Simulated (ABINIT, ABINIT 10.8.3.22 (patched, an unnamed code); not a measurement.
**LiBr (Fm-3m): changed settings of a GW run in ABINIT**

Aim: change inputs of a GW run on LiBr (Fm-3m) and see what moves.

Method: PBE and many-body steps on it, plane waves, in ABINIT 10.8.3.22 (patched build).

## (1) Starting point

It takes space group Fm-3m (No. 225, cubic). The conventional cell has a = 5.501 Å, b = 5.501 Å, c = 5.501 Å, α = 90.00°, β = 90.00°, γ = 90.00°. Nearest to Li lie 6 Br at 2.75 Å. Nearest to Br lie 6 Li at 2.75 Å. Farther neighbours and most contacts between anions are not listed.

The cell and positions come from the Crystallography Open Database and are kept as given unless a step says otherwise.

## (2) Screening, 4×4×4 mesh, 55 bands, screening to 141.5 eV

This step: ABINIT 10.8.3.22 (patched build); RPA screening on PBE, plane waves, norm-conserving pseudopotentials.

The RPA dielectric matrix is built and inverted for each q.

Contents of run.abi:

```
acell 3*1.0 Angstrom
rprim 
  0.000000000000 2.750650000000 2.750650000000
  2.750650000000 0.000000000000 2.750650000000
  2.750650000000 2.750650000000 0.000000000000
ntypat 2
znucl 3 35
natom 2
typat 1 2
xred 
  0.000000000000 0.000000000000 0.000000000000
  0.500000000000 0.500000000000 0.500000000000
pp_dirpath "pseudos"
pseudos "Li.upf, Br.upf"
ecut 33
ngkpt 4 4 4
nshiftk 1
shiftk 0 0 0
kptopt 1
chksymbreak 0
istwfk *1
occopt 1
irdwfk 1
optdriver 3
nband 55
ecuteps 5.2
inclvkb 2
awtr 1
symchi 1
indata_prefix "in"
outdata_prefix "out"
tmpdata_prefix "tmp"
```

Started as:

```sh
abinit run.abi > log
```

Output:

```text
.Version 10.8.3.22 of ABINIT. v10.8.2 released Aug 2026.

 Symmetries : space group Fm -3 m (#225); Bravais cF (face-center cubic)
[... echo of the input left out ...]
== DATASET  1 ==================================================================
-   mpi_nproc: 1, omp_nthreads: -1 (-1 if OMP is not activated)

--- !DatasetInfo
iteration_state: {dtset: 1, }
dimensions: {natom: 2, nkpt: 8, mband: 55, nsppol: 1, nspinor: 1, nspden: 1, mpw: 2637, }
cutoff_energies: {ecut:  33.0, pawecutdg:  -1.0, }
electrons: {nelect:   1.00000000E+01, charge:   0.00000000E+00, occopt:   1.00000000E+00, tsmear:   1.00000000E-02, }

 SCREENING: Calculation of the susceptibility and dielectric matrices

 Based on a program developped by R.W. Godby, V. Olevano, G. Onida, and L. Reining.
 Incorporated in ABINIT by V. Olevano, G.-M. Rignanese, and M. Torrent.
.Using double precision arithmetic ; gwpc =  8

[... cell and pseudopotentials left out ...]
--------------------------------------------------------------------------------

 ==== K-mesh for the wavefunctions ====
 Number of points in the irreducible wedge :     8
[... list of points left out ...]
 Together with 48 symmetry operations and time-reversal symmetry
 yields    64 points in the full Brillouin Zone.

 ==== Q-mesh for the screening function ====
 Number of points in the irreducible wedge :     8
[... list of points left out ...]
 Together with 48 symmetry operations and time-reversal symmetry
 yields    64 points in the full Brillouin Zone.

 setmesh: FFT mesh size selected  =    27x   27x   27
          total number of points  =        19683

 vcoul_init : cutoff-mode = AUXILIARY_FUNCTION
 q-points for optical limit:   1
     1)      0.000010    0.000020    0.000030

- screening: taking advantage of time-reversal symmetry
- Maximum band index for partially occupied states nbvw = 5
- Remaining bands to be divided among processors   nbcw = 50
- Number of bands treated by each node ~50

 Number of electrons calculated from density =   10.0000; Expected =   10.0000
 average of density, n =  0.035601
 r_s =    1.8857
 omega_plasma =   18.2008 [eV]

 calculating chi0 at frequencies [eV] :
  1    0.000000E+00    0.000000E+00
  2    0.000000E+00    1.820075E+01

--------------------------------------------------------------------------------
  q-point number  1        q = ( 0.000000, 0.000000, 0.000000) [r.l.u.]
--------------------------------------------------------------------------------
[... chi0 elements left out ...]
 For q-point:  0.000010 0.000020 0.000030
  dielectric constant =   3.3201
  dielectric constant without local fields =   3.9314

  Average fulfillment of the sum rule on Im[epsilon] for q-point    1 :     74.72  [%]
[... wings left out ...]
  q-point number  2        q = ( 0.250000, 0.000000, 0.000000) [r.l.u.]
--------------------------------------------------------------------------------
[... chi0 elements left out ...]
  Average fulfillment of the sum rule on Im[epsilon] for q-point    2 :     87.58  [%]

 [... 6 further q-points ...]
```

Wall time 23 s (1 MPI rank of Arm Neoverse V1, shared host); peak memory 0.22 GiB.

This step gave:

* ε∞ with local fields, on this mesh, along the program's q direction: 3.320
* the same without local fields: 3.931
* plasma frequency: 18.20 eV
* plane waves in the screening matrix: 169

Local fields lower ε∞ by 16 %. On a Γ-centred mesh this coarse the value itself is usually too large, while a short band sum pulls it down.

## (3) Base

The self-energy is evaluated for the states that the input lists, and the levels follow from it, in one-shot runs by the linearised quasiparticle equation.

This step: G0W0 on PBE, plane waves, norm-conserving pseudopotentials.

run.abi: that of step 2 with these lines changed.

```diff
@@ -23,8 +23,15 @@
 irdwfk 1
-optdriver 3
+optdriver 4
 nband 55
+gwcalctyp 0
+ecutsigx 33
+symsigma 1
+nkptgw 1
+kptgw 
+  0.0000000000 0.0000000000 0.0000000000
+bdgw 
+  3 9
 ecuteps 5.2
-inclvkb 2
-awtr 1
-symchi 1
+irdscr 1
+ppmodel 1
 indata_prefix "in"
```

Started as:

```sh
abinit run.abi > log
```

Output:

```text
.Version 10.8.3.22 of ABINIT. v10.8.2 released Aug 2026.

 Symmetries : space group Fm -3 m (#225); Bravais cF (face-center cubic)
[... echo of the input left out ...]
== DATASET  1 ==================================================================
-   mpi_nproc: 1, omp_nthreads: -1 (-1 if OMP is not activated)

--- !DatasetInfo
iteration_state: {dtset: 1, }
dimensions: {natom: 2, nkpt: 8, mband: 55, nsppol: 1, nspinor: 1, nspden: 1, mpw: 2637, }
cutoff_energies: {ecut:  33.0, pawecutdg:  -1.0, }
electrons: {nelect:   1.00000000E+01, charge:   0.00000000E+00, occopt:   1.00000000E+00, tsmear:   1.00000000E-02, }

 SIGMA: Calculation of the GW corrections

 Based on a program developped by R.W. Godby, V. Olevano, G. Onida, and L. Reining.
 Incorporated in ABINIT by V. Olevano, G.-M. Rignanese, and M. Torrent.
.Using double precision arithmetic ; gwpc =  8

[... cell and pseudopotentials left out ...]
--------------------------------------------------------------------------------

 ==== K-mesh for the wavefunctions ====
 Number of points in the irreducible wedge :     8
[... list of points left out ...]
 Together with 48 symmetry operations and time-reversal symmetry
 yields    64 points in the full Brillouin Zone.

 ==== Q-mesh for screening function ====
 Number of points in the irreducible wedge :     8
[... list of points left out ...]
 Together with 48 symmetry operations and time-reversal symmetry
 yields    64 points in the full Brillouin Zone.

 vcoul_init : cutoff-mode = AUXILIARY_FUNCTION
 q-points for optical limit:   1
     1)      0.000010    0.000020    0.000030
 setmesh: FFT mesh size selected  =    40x   40x   40
          total number of points  =        64000

 Number of electrons calculated from density =   10.0000; Expected =   10.0000
 average of density, n =  0.035601
 r_s =    1.8857
 omega_plasma =   18.2008 [eV]

 === KS Band Gaps ===
  >>>> For spin  1
   Minimum direct gap =   4.9381 [eV], located at k-point      :   0.0000  0.0000  0.0000
   Fundamental gap    =   4.9381 [eV], Top of valence bands at :   0.0000  0.0000  0.0000
                                       Bottom of conduction at :   0.0000  0.0000  0.0000
 SIGMA fundamental parameters:
 PLASMON POLE MODEL  1
 number of plane-waves for SigmaX                 2637
 number of plane-waves for SigmaC and W            169
 number of plane-waves for wavefunctions          2637
 number of bands                                    55
 number of independent spin polarizations            1
 number of spinorial components                      1
 number of k-points in IBZ                           8
 number of q-points in IBZ                           8
 number of symmetry operations                      48
 number of k-points in BZ                           64
 number of q-points in BZ                           64
 number of frequencies for dSigma/dE                 9
 frequency step for dSigma/dE [eV]                0.25
 number of omega for Sigma on real axis              0
 max omega for Sigma on real axis  [eV]           0.00
 zcut for avoiding poles [eV]                     0.10

 EPSILON^-1 parameters (SCR file):
 dimension of the eps^-1 matrix on file            169
 dimension of the eps^-1 matrix used               169
 number of plane-waves for wavefunctions          2637
 number of bands                                    55
 number of q-points in IBZ                           8
 number of frequencies                               2
 number of real frequencies                          1
 number of imag frequencies                          1

 matrix elements of self-energy operator (all in [eV])

 Perturbative Calculation

--- !SelfEnergy_ee
iteration_state: {dtset: 1, }
kpoint     : [   0.000,    0.000,    0.000, ]
spin       : 1
KS_gap     :    4.938
QP_gap     :    6.946
Delta_QP_KS:    2.008
data: !SigmaeeData |
     Band     E0 <VxcDFT>   SigX SigC(E0)      Z dSigC/dE  Sig(E)    E-E0       E
        3   0.621 -13.199 -16.749   2.044   0.808  -0.237 -14.416  -1.217  -0.596
        4   0.621 -13.199 -16.749   2.044   0.808  -0.237 -14.416  -1.217  -0.596
        5   0.621 -13.199 -16.749   2.044   0.808  -0.237 -14.416  -1.217  -0.596
        6   5.559  -8.498  -4.276  -3.281   0.841  -0.189  -7.707   0.791   6.350
        7  11.140  -8.410  -3.721  -3.527   0.835  -0.198  -7.440   0.971  12.111
        8  11.140  -8.410  -3.721  -3.527   0.835  -0.198  -7.440   0.971  12.111
        9  11.140  -8.410  -3.721  -3.527   0.835  -0.198  -7.440   0.971  12.111

== END DATASET(S) ==============================================================
================================================================================

 -outvars: echo values of variables after computation  --------
           etotal      0.0000000000E+00
            nband          55
             nkpt           8
          spgroup         225
 [... the other variables as echoed above ...]

 Calculation completed.
```

Elapsed: 7.4 s, on 1 MPI rank; peak memory 0.23 GiB.

This step gave:

* G0W0 gap on the points computed: 6.946 eV
* starting gap on the mesh: 4.938 eV
* k of the valence top: 0, 0, 0
* k of the conduction bottom: 0, 0, 0
* Z at the valence top: 0.808
* Z at the conduction bottom: 0.841
* least direct G0W0 gap on the computed points: 6.946 eV

The gap on the mesh goes from 4.94 eV to 6.95 eV, a correction of +2.01 eV.

## (4) Smaller part of the screening matrix

run.abi: that of step 3 with these lines changed.

```diff
@@ -33,3 +33,3 @@
   3 9
-ecuteps 5.2
+ecuteps 2.6
 irdscr 1
```

Started as:

```sh
abinit run.abi > log
```

Output:

```text
.Version 10.8.3.22 of ABINIT. v10.8.2 released Aug 2026.

 Symmetries : space group Fm -3 m (#225); Bravais cF (face-center cubic)
[... echo of the input left out ...]
== DATASET  1 ==================================================================
-   mpi_nproc: 1, omp_nthreads: -1 (-1 if OMP is not activated)

--- !DatasetInfo
iteration_state: {dtset: 1, }
dimensions: {natom: 2, nkpt: 8, mband: 55, nsppol: 1, nspinor: 1, nspden: 1, mpw: 2637, }
cutoff_energies: {ecut:  33.0, pawecutdg:  -1.0, }
electrons: {nelect:   1.00000000E+01, charge:   0.00000000E+00, occopt:   1.00000000E+00, tsmear:   1.00000000E-02, }

 SIGMA: Calculation of the GW corrections

 Based on a program developped by R.W. Godby, V. Olevano, G. Onida, and L. Reining.
 Incorporated in ABINIT by V. Olevano, G.-M. Rignanese, and M. Torrent.
.Using double precision arithmetic ; gwpc =  8

[... cell and pseudopotentials left out ...]
--------------------------------------------------------------------------------

 ==== K-mesh for the wavefunctions ====
 Number of points in the irreducible wedge :     8
[... list of points left out ...]
 Together with 48 symmetry operations and time-reversal symmetry
 yields    64 points in the full Brillouin Zone.

 ==== Q-mesh for screening function ====
 Number of points in the irreducible wedge :     8
[... list of points left out ...]
 Together with 48 symmetry operations and time-reversal symmetry
 yields    64 points in the full Brillouin Zone.

 vcoul_init : cutoff-mode = AUXILIARY_FUNCTION
 q-points for optical limit:   1
     1)      0.000010    0.000020    0.000030
 setmesh: FFT mesh size selected  =    40x   40x   40
          total number of points  =        64000

 Number of electrons calculated from density =   10.0000; Expected =   10.0000
[...]
number of q-points in BZ                           64
 number of frequencies for dSigma/dE                 9
 frequency step for dSigma/dE [eV]                0.25
 number of omega for Sigma on real axis              0
 max omega for Sigma on real axis  [eV]           0.00
 zcut for avoiding poles [eV]                     0.10

 EPSILON^-1 parameters (SCR file):
 dimension of the eps^-1 matrix on file            169
 dimension of the eps^-1 matrix used                59
 number of plane-waves for wavefunctions          2637
 number of bands                                    55
 number of q-points in IBZ                           8
 number of frequencies                               2
 number of real frequencies                          1
 number of imag frequencies                          1

 matrix elements of self-energy operator (all in [eV])

 Perturbative Calculation

--- !SelfEnergy_ee
iteration_state: {dtset: 1, }
kpoint     : [   0.000,    0.000,    0.000, ]
spin       : 1
KS_gap     :    4.938
QP_gap     :    6.876
Delta_QP_KS:    1.938
data: !SigmaeeData |
     Band     E0 <VxcDFT>   SigX SigC(E0)      Z dSigC/dE  Sig(E)    E-E0       E
        3   0.621 -13.199 -16.749   2.112   0.813  -0.231 -14.367  -1.168  -0.547
        4   0.621 -13.199 -16.749   2.112   0.813  -0.231 -14.367  -1.168  -0.547
        5   0.621 -13.199 -16.749   2.112   0.813  -0.231 -14.367  -1.168  -0.547
        6   5.559  -8.498  -4.276  -3.308   0.842  -0.188  -7.729   0.770   6.329
        7  11.140  -8.410  -3.721  -3.532   0.835  -0.197  -7.444   0.967  12.107
        8  11.140  -8.410  -3.721  -3.532   0.835  -0.197  -7.444   0.967  12.107
        9  11.140  -8.410  -3.721  -3.532   0.835  -0.197  -7.444   0.967  12.107

== END DATASET(S) ==============================================================
================================================================================

 -outvars: echo values of variables after computation  --------
           etotal      0.0000000000E+00
            nband          55
             nkpt           8
          spgroup         225
 [... the other variables as echoed above ...]

 Calculation completed.
```

Elapsed: 3.3 s, on 1 MPI rank; peak memory 0.18 GiB.

Numbers from this step:

- G0W0 gap on the points computed: 6.876 eV
- starting gap on the mesh: 4.938 eV
- k of the valence top: 0, 0, 0
- k of the conduction bottom: 0, 0, 0
- Z at the valence top: 0.813
- Z at the conduction bottom: 0.842
- least direct G0W0 gap on the computed points: 6.876 eV

## (5) Exchange cutoff of one hartree

run.abi: that of step 4 with these lines changed.

```diff
@@ -26,3 +26,3 @@
 gwcalctyp 0
-ecutsigx 33
+ecutsigx 1
 symsigma 1
@@ -33,3 +33,3 @@
   3 9
-ecuteps 2.6
+ecuteps 5.2
 irdscr 1
```

Started as:

```sh
abinit run.abi > log
```

Output:

```text
.Version 10.8.3.22 of ABINIT. v10.8.2 released Aug 2026.

 Symmetries : space group Fm -3 m (#225); Bravais cF (face-center cubic)
[... echo of the input left out ...]
== DATASET  1 ==================================================================
-   mpi_nproc: 1, omp_nthreads: -1 (-1 if OMP is not activated)

--- !DatasetInfo
iteration_state: {dtset: 1, }
dimensions: {natom: 2, nkpt: 8, mband: 55, nsppol: 1, nspinor: 1, nspden: 1, mpw: 2637, }
cutoff_energies: {ecut:  33.0, pawecutdg:  -1.0, }
electrons: {nelect:   1.00000000E+01, charge:   0.00000000E+00, occopt:   1.00000000E+00, tsmear:   1.00000000E-02, }

 SIGMA: Calculation of the GW corrections

 Based on a program developped by R.W. Godby, V. Olevano, G. Onida, and L. Reining.
 Incorporated in ABINIT by V. Olevano, G.-M. Rignanese, and M. Torrent.
.Using double precision arithmetic ; gwpc =  8

[... cell and pseudopotentials left out ...]
--------------------------------------------------------------------------------

 ==== K-mesh for the wavefunctions ====
 Number of points in the irreducible wedge :     8
[... list of points left out ...]
 Together with 48 symmetry operations and time-reversal symmetry
 yields    64 points in the full Brillouin Zone.

 ==== Q-mesh for screening function ====
 Number of points in the irreducible wedge :     8
[... list of points left out ...]
 Together with 48 symmetry operations and time-reversal symmetry
 yields    64 points in the full Brillouin Zone.

 vcoul_init : cutoff-mode = AUXILIARY_FUNCTION
 q-points for optical limit:   1
     1)      0.000010    0.000020    0.000030
 setmesh: FFT mesh size selected  =    24x   24x   24
          total number of points  =        13824

 Number of electrons calculated from density =   10.0000; Expected =   10.0000
[...]
number of q-points in BZ                           64
 number of frequencies for dSigma/dE                 9
 frequency step for dSigma/dE [eV]                0.25
 number of omega for Sigma on real axis              0
 max omega for Sigma on real axis  [eV]           0.00
 zcut for avoiding poles [eV]                     0.10

 EPSILON^-1 parameters (SCR file):
 dimension of the eps^-1 matrix on file            169
 dimension of the eps^-1 matrix used                15
 number of plane-waves for wavefunctions          2637
 number of bands                                    55
 number of q-points in IBZ                           8
 number of frequencies                               2
 number of real frequencies                          1
 number of imag frequencies                          1

 matrix elements of self-energy operator (all in [eV])

 Perturbative Calculation

--- !SelfEnergy_ee
iteration_state: {dtset: 1, }
kpoint     : [   0.000,    0.000,    0.000, ]
spin       : 1
KS_gap     :    4.938
QP_gap     :    5.963
Delta_QP_KS:    1.025
data: !SigmaeeData |
     Band     E0 <VxcDFT>   SigX SigC(E0)      Z dSigC/dE  Sig(E)    E-E0       E
        3   0.621 -13.199 -14.181   2.294   0.828  -0.207 -12.112   1.087   1.708
        4   0.621 -13.199 -14.181   2.294   0.828  -0.207 -12.112   1.087   1.708
        5   0.621 -13.199 -14.181   2.294   0.828  -0.207 -12.112   1.087   1.708
        6   5.559  -8.498  -2.676  -3.324   0.845  -0.183  -6.386   2.112   7.671
        7  11.140  -8.410  -2.833  -3.421   0.839  -0.191  -6.601   1.810  12.950
        8  11.140  -8.410  -2.833  -3.421   0.839  -0.191  -6.601   1.810  12.950
        9  11.140  -8.410  -2.833  -3.421   0.839  -0.191  -6.601   1.810  12.950

== END DATASET(S) ==============================================================
================================================================================

 -outvars: echo values of variables after computation  --------
           etotal      0.0000000000E+00
            nband          55
             nkpt           8
          spgroup         225
 [... the other variables as echoed above ...]

 Calculation completed.
```

Elapsed: 2.5 s, on 1 MPI rank; peak memory 0.17 GiB.

The run ended normally, though the input holds a fault or crude settings.

The fault put into this input: exchange cutoff of one hartree. It printed a gap of 5.96 eV, an artefact of the input.

## (6) The runs together

Times are wall times on 1 MPI rank of Arm Neoverse V1, shared host, good to a factor of about two. A run's time includes the screening step that it read.

| run | mesh | bands | screening cutoff (eV) | DFT gap (eV) | gap on the mesh (eV) | direct (eV) | ε∞ used | time |
| --- | --- | --- | --- | --- | --- | --- | --- | --- |
| base | 4×4×4 | 55 | 141.5 | 4.938 | 6.946 | 6.946 | 3.32 | 30 s |
| smaller part of the screening matrix | 4×4×4 | 55 | 70.7 | 4.938 | 6.876 | 6.876 | 3.32 | 26 s |

## (7) Summary of results

- base: 6.946 eV
- smaller part of the screening matrix: 6.876 eV
- known limits: not at the basis limit; no spin-orbit coupling; coarse k mesh

What this shows: Smaller part of the screening matrix: −0.070 eV against base (keys changed: ecuteps). Bands and cutoff are finite, so the gap is not at the basis limit. The miss can reach some tenths of an eV and take either sign; the mesh is an error of its own. In the G0W0 runs levels were corrected at 1 k point alone, so a gap called «on the mesh» is the least over those, and an edge elsewhere would be missed. The 4×4×4 mesh is coarse for this cell, which bears on the long-range parts of exchange and screening. The many-body steps are scalar-relativistic: spin-orbit coupling is not in them.

[Paths, hosts, dates, memory and timing lines, banners, echoed tables and standing remarks are left out of the program output.]

[Logs are printed without paths, hosts, clocks, repeated set-up lines and the standing remarks that a program may print on its own settings, such as how far it seeks lower states.]

[Runs of the session that timed out or met a known fault of the program may be left out.]

[Hosts, paths, dates, database ids (printed as entryN), source tags and the programs' standing remarks are cut or masked in the printed files.]

[G0W0 gaps are taken among the corrected bands and points alone; a level outside them can change the order at an edge.]

[Where the unnamed code stands beside ABINIT at settings called matched, ABINIT's density can come from a denser mesh and the files from another edition; pairs whose starting gaps differed by over 0.03 eV were left out, so agreement reads better than it is.]
